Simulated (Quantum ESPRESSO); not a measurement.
# Collinear magnetic orders of MnSb with Quantum ESPRESSO, part 2 of 2

A self-consistent run ends on one state, which hangs on the start. Several orders of MnSb are started in Quantum ESPRESSO and their energies compared.

Quantum ESPRESSO 7.5; PBE; plane waves with GBRV 1.5 PBE potentials, no spin-orbit coupling.

So far, absolute magnetization (μB): step 2 (run 1, typed as ferro ++) 7.66; step 3 (run 2 (antiferro +−)) 7.38.

The database entry behind the starting cell differs from later determinations by our own check (a about 0.5 % long), so it need not match the best structure at ambient conditions.

## (4) Run 3, typed as antiferro q=(0,1/2,0) +−−+

This order needs a doubled cell of 8 atoms. The wavevector q is in fractions of the reciprocal vectors of the crystal's primitive cell, as the cells of these inputs are built from it; moments change sign between cells as cos(2π q·R).

pw.py reads:

```python
from ase import Atoms
from ase.calculators.espresso import Espresso, EspressoProfile

atoms = Atoms(['Mn', 'Mn', 'Mn', 'Mn', 'Sb', 'Sb', 'Sb', 'Sb'],
    cell=[[4.15, 0.0, 0.0],
         [-4.15, 7.18801085, 0.0],
         [0.0, 0.0, 5.78]],
    scaled_positions=[[0.0, 0.0, 0.0],
         [0.0, 0.5, 0.0],
         [0.0, 0.0, 0.5],
         [0.0, 0.5, 0.5],
         [0.33333333, 0.33333333, 0.25],
         [0.33333333, 0.83333333, 0.25],
         [0.66666667, 0.16666667, 0.75],
         [0.66666667, 0.66666667, 0.75]],
    pbc=True,
    magmoms=[3.5, -3.5, -3.5, 3.5, 0.0, 0.0, 0.0, 0.0])
input_data = {
    'control': {'calculation': 'scf', 'prefix': 'pwscf', 'outdir': './tmp', 'disk_io': 'nowf'},
    'system': {'ecutwfc': 40.0, 'ecutrho': 280.0, 'nbnd': 74, 'occupations': 'smearing', 'smearing': 'fd', 'degauss': 0.00367493, 'nspin': 2},
    'electrons': {'conv_thr': 1.6e-08, 'electron_maxstep': 150, 'mixing_beta': 0.3},
}
atoms.calc = Espresso(
    profile=EspressoProfile(command='mpirun -n 4 pw.x -nk 4', pseudo_dir='pseudo'),
    pseudopotentials={'Mn': 'mn_pbe_v1.5.uspp.F.UPF', 'Sb': 'sb_pbe_v1.4.uspp.F.UPF'},
    input_data=input_data,
    kpts=(8, 4, 8),
    koffset=(0, 0, 0))
atoms.get_potential_energy()
energy = atoms.calc.results['free_energy']
print(f'free energy: {energy:.6f} eV')
print('site moments (muB):', atoms.get_magnetic_moments().round(3))
```

Started as:

```bash
> OMP_NUM_THREADS=1 python3 pw.py > pw.log
```

The program printed:

```text
     [... lines left out ...]
free energy: -21559.809021 eV
site moments (muB): [ 3.45 -3.45 -3.45  3.45  0.    0.    0.    0.  ]
--- espresso.pwo ---
Program PWSCF v.7.5 starts
     [... lines left out ...]
     number of atoms/cell      =            8
     [... lines left out ...]
     number of electrons       =       120.00
     number of Kohn-Sham states=           74
     kinetic-energy cutoff     =      40.0000  Ry
     charge density cutoff     =     280.0000  Ry
     scf convergence threshold =      1.6E-08
     [... lines left out ...]
      8 Sym. Ops., with inversion, found ( 4 have fractional translation)
     [... lines left out ...]
     number of k points=    65  Fermi-Dirac smearing, width (Ry)=  0.0037
     [... lines left out ...]
     iteration # 15     ecut=    40.00 Ry     beta= 0.30
     [... lines left out ...]
     Magnetic moment per site  (integrated on atomic sphere of radius R)
     atom   1 (R=0.278)  charge= 13.7156  magn=  3.4496
     atom   2 (R=0.278)  charge= 13.7155  magn= -3.4498
     atom   3 (R=0.278)  charge= 13.7155  magn= -3.4498
     atom   4 (R=0.278)  charge= 13.7156  magn=  3.4496
     atom   5 (R=0.278)  charge= 12.4887  magn=  0.0000
     atom   6 (R=0.278)  charge= 12.4887  magn=  0.0000
     atom   7 (R=0.278)  charge= 12.4887  magn=  0.0000
     atom   8 (R=0.278)  charge= 12.4887  magn=  0.0000
     [... lines left out ...]
     the Fermi energy is    12.1434 ev
!    total energy              =   -1584.61687415 Ry
     estimated scf accuracy    <          6.0E-09 Ry
     smearing contrib. (-TS)   =      -0.00323667 Ry
     [... lines left out ...]
     total magnetization       =    -0.00 Bohr mag/cell
     absolute magnetization    =    15.04 Bohr mag/cell
     convergence has been achieved in  15 iterations
```

Elapsed: 6.4 min, on 4 MPI ranks of Arm Neoverse V1, shared host; peak memory 1.5 GiB; 26 min of CPU time.

Spin moment in the atom's sphere by atom:

```csv
atom,spin moment in the atom's sphere (μB)
Mn1,3.45
Mn2,-3.45
Mn3,-3.45
Mn4,3.45
Sb5,0.00
Sb6,0.00
Sb7,0.00
Sb8,0.00
```

Read from the output:

```yaml
smearing_term_ts: 0.04404 eV
magnetization: 0 μB
absolute_magnetization: 15.04 μB
final_state: antiferromagnetic
```

## (5) Run 4, typed as antiferro q=(0,1/2,1/2) +−+−

The cell is doubled to 8 atoms to hold this order.

pw.py: that of step 4 with these lines changed.

```diff
@@ -6,13 +6,13 @@
          [-4.15, 7.18801085, 0.0],
-         [0.0, 0.0, 5.78]],
+         [-2.075, 3.59400543, 5.78]],
     scaled_positions=[[0.0, 0.0, 0.0],
          [0.0, 0.5, 0.0],
-         [0.0, 0.0, 0.5],
-         [0.0, 0.5, 0.5],
-         [0.33333333, 0.33333333, 0.25],
-         [0.33333333, 0.83333333, 0.25],
-         [0.66666667, 0.16666667, 0.75],
-         [0.66666667, 0.66666667, 0.75]],
+         [0.0, 0.75, 0.5],
+         [0.0, 0.25, 0.5],
+         [0.33333333, 0.20833333, 0.25],
+         [0.33333333, 0.70833333, 0.25],
+         [0.66666667, 0.79166667, 0.75],
+         [0.66666667, 0.29166667, 0.75]],
     pbc=True,
-    magmoms=[3.5, -3.5, -3.5, 3.5, 0.0, 0.0, 0.0, 0.0])
+    magmoms=[3.5, -3.5, 3.5, -3.5, 0.0, 0.0, 0.0, 0.0])
 input_data = {
```

Started as:

```bash
> OMP_NUM_THREADS=1 python3 pw.py > pw.log
```

The program printed:

```text
     [... lines left out ...]
free energy: -21559.742294 eV
site moments (muB): [ 3.381 -3.381  3.381 -3.381  0.04  -0.04   0.     0.   ]
--- espresso.pwo ---
Program PWSCF v.7.5 starts
     [... lines left out ...]
     number of atoms/cell      =            8
     [... lines left out ...]
     number of electrons       =       120.00
     number of Kohn-Sham states=           74
     kinetic-energy cutoff     =      40.0000  Ry
     charge density cutoff     =     280.0000  Ry
     scf convergence threshold =      1.6E-08
     [... lines left out ...]
      4 Sym. Ops. (no inversion) found ( 2 have fractional translation)
     [... lines left out ...]
     number of k points=    55  Fermi-Dirac smearing, width (Ry)=  0.0037
     [... lines left out ...]
     iteration # 16     ecut=    40.00 Ry     beta= 0.30
     [... lines left out ...]
     Magnetic moment per site  (integrated on atomic sphere of radius R)
     atom   1 (R=0.278)  charge= 13.7186  magn=  3.3810
     atom   2 (R=0.278)  charge= 13.7185  magn= -3.3811
     atom   3 (R=0.278)  charge= 13.7187  magn=  3.3809
     atom   4 (R=0.278)  charge= 13.7186  magn= -3.3811
     atom   5 (R=0.278)  charge= 12.4785  magn=  0.0401
     atom   6 (R=0.278)  charge= 12.4785  magn= -0.0400
     atom   7 (R=0.278)  charge= 12.4860  magn=  0.0000
     atom   8 (R=0.278)  charge= 12.4860  magn=  0.0000
     [... lines left out ...]
     the Fermi energy is    12.0643 ev
!    total energy              =   -1584.61196976 Ry
     estimated scf accuracy    <          3.0E-09 Ry
     smearing contrib. (-TS)   =      -0.00358431 Ry
     [... lines left out ...]
     total magnetization       =    -0.00 Bohr mag/cell
     absolute magnetization    =    14.69 Bohr mag/cell
     convergence has been achieved in  16 iterations
```

The job ended after 6.5 min (4 MPI ranks; peak memory 1.5 GiB).

This step gave:

- smearing term TS: 0.04877 eV
- magnetization: 0 μB
- absolute magnetization: 14.69 μB
- final state: antiferromagnetic
- largest moment: 3.381 μB

## (6) Start 5: no spin polarisation

pw.py reads:

```python
from ase import Atoms
from ase.calculators.espresso import Espresso, EspressoProfile

atoms = Atoms(['Mn', 'Mn', 'Sb', 'Sb'],
    cell=[[4.15, 0.0, 0.0],
         [-2.075, 3.59400543, 0.0],
         [0.0, 0.0, 5.78]],
    scaled_positions=[[0.0, 0.0, 0.0],
         [0.0, 0.0, 0.5],
         [0.33333333, 0.66666667, 0.25],
         [0.66666667, 0.33333333, 0.75]],
    pbc=True)
input_data = {
    'control': {'calculation': 'scf', 'prefix': 'pwscf', 'outdir': './tmp', 'disk_io': 'nowf'},
    'system': {'ecutwfc': 40.0, 'ecutrho': 280.0, 'nbnd': 39, 'occupations': 'smearing', 'smearing': 'fd', 'degauss': 0.00367493},
    'electrons': {'conv_thr': 8e-09, 'electron_maxstep': 150, 'mixing_beta': 0.3},
}
atoms.calc = Espresso(
    profile=EspressoProfile(command='mpirun -n 4 pw.x -nk 4', pseudo_dir='pseudo'),
    pseudopotentials={'Mn': 'mn_pbe_v1.5.uspp.F.UPF', 'Sb': 'sb_pbe_v1.4.uspp.F.UPF'},
    input_data=input_data,
    kpts=(8, 8, 8),
    koffset=(0, 0, 0))
atoms.get_potential_energy()
energy = atoms.calc.results['free_energy']
print(f'free energy: {energy:.6f} eV')
```

Started as:

```bash
> OMP_NUM_THREADS=1 python3 pw.py > pw.log
```

The program printed:

```text
     [... lines left out ...]
free energy: -10778.032797 eV
--- espresso.pwo ---
Program PWSCF v.7.5 starts
     [... lines left out ...]
     number of atoms/cell      =            4
     [... lines left out ...]
     number of electrons       =        60.00
     number of Kohn-Sham states=           39
     kinetic-energy cutoff     =      40.0000  Ry
     charge density cutoff     =     280.0000  Ry
     scf convergence threshold =      8.0E-09
     [... lines left out ...]
     24 Sym. Ops., with inversion, found (12 have fractional translation)
     [... lines left out ...]
     number of k points=    50  Fermi-Dirac smearing, width (Ry)=  0.0037
     [... lines left out ...]
     iteration # 12     ecut=    40.00 Ry     beta= 0.30
     [... lines left out ...]
     the Fermi energy is    11.6319 ev
!    total energy              =    -792.17086868 Ry
     estimated scf accuracy    <          2.0E-09 Ry
     smearing contrib. (-TS)   =      -0.00681167 Ry
     [... lines left out ...]
     convergence has been achieved in  12 iterations
```

It took 25 s on 4 MPI ranks; peak memory 0.55 GiB; 99 s of CPU time.

Numbers from this step:

* smearing term TS: 0.09268 eV
* final state: non-magnetic (no spin polarisation)

## (7) The states side by side

An order is kept where moments of 0.15 μB or more survive with the typed signs; meshes match where a doubled cell samples the same k points as the first cell.

Orders:

```csv
start,final state,typed order kept,energy over the lowest (meV a seeded atom),largest site moment (μB),net moment (μB a cell of the first run),mesh matched,CPU time (s)
ferro ++,ferromagnetic,yes,0,3.463,6.748,yes,249.7
antiferro +-,antiferromagnetic,yes,115.1,3.412,0,yes,292.6
"antiferro q=(0,1/2,0) +--+",antiferromagnetic,yes,97.98,3.45,0,yes,1532
"antiferro q=(0,1/2,1/2) +-+-",antiferromagnetic,yes,114.7,3.381,0,yes,1548
no spin polarisation,non-magnetic,-,1034,0,0,yes,99.03
```

## (8) What came out

| Item | Value |
| --- | --- |
| lowest state found | ferromagnetic (from ferro ++) |
| largest site moment | 3.46 μB |
| next state with moments | antiferromagnetic, 98.0 meV a seeded atom higher |
| state without moments | 1034 meV a seeded atom higher |

In words: Forming the moments gains more than four times the spread of the orders, as local moments do. This is the lowest of 5 collinear or spinless starts, no proof of the ground state.

[Logs and program files are shortened in this print: banners, set-up blocks, solver, clock and traceback lines can be left out without a mark of their own.]

[Logs are printed without paths, hosts, clocks, repeated set-up lines and the standing remarks that a program may print on its own settings, such as how far it seeks lower states.]

[Hosts, paths, dates, database ids (printed as entryN), source tags and the programs' standing remarks are cut or masked in the printed files.]

[Where a cell is said to come from a database of computed structures, the database is the Materials Project.]
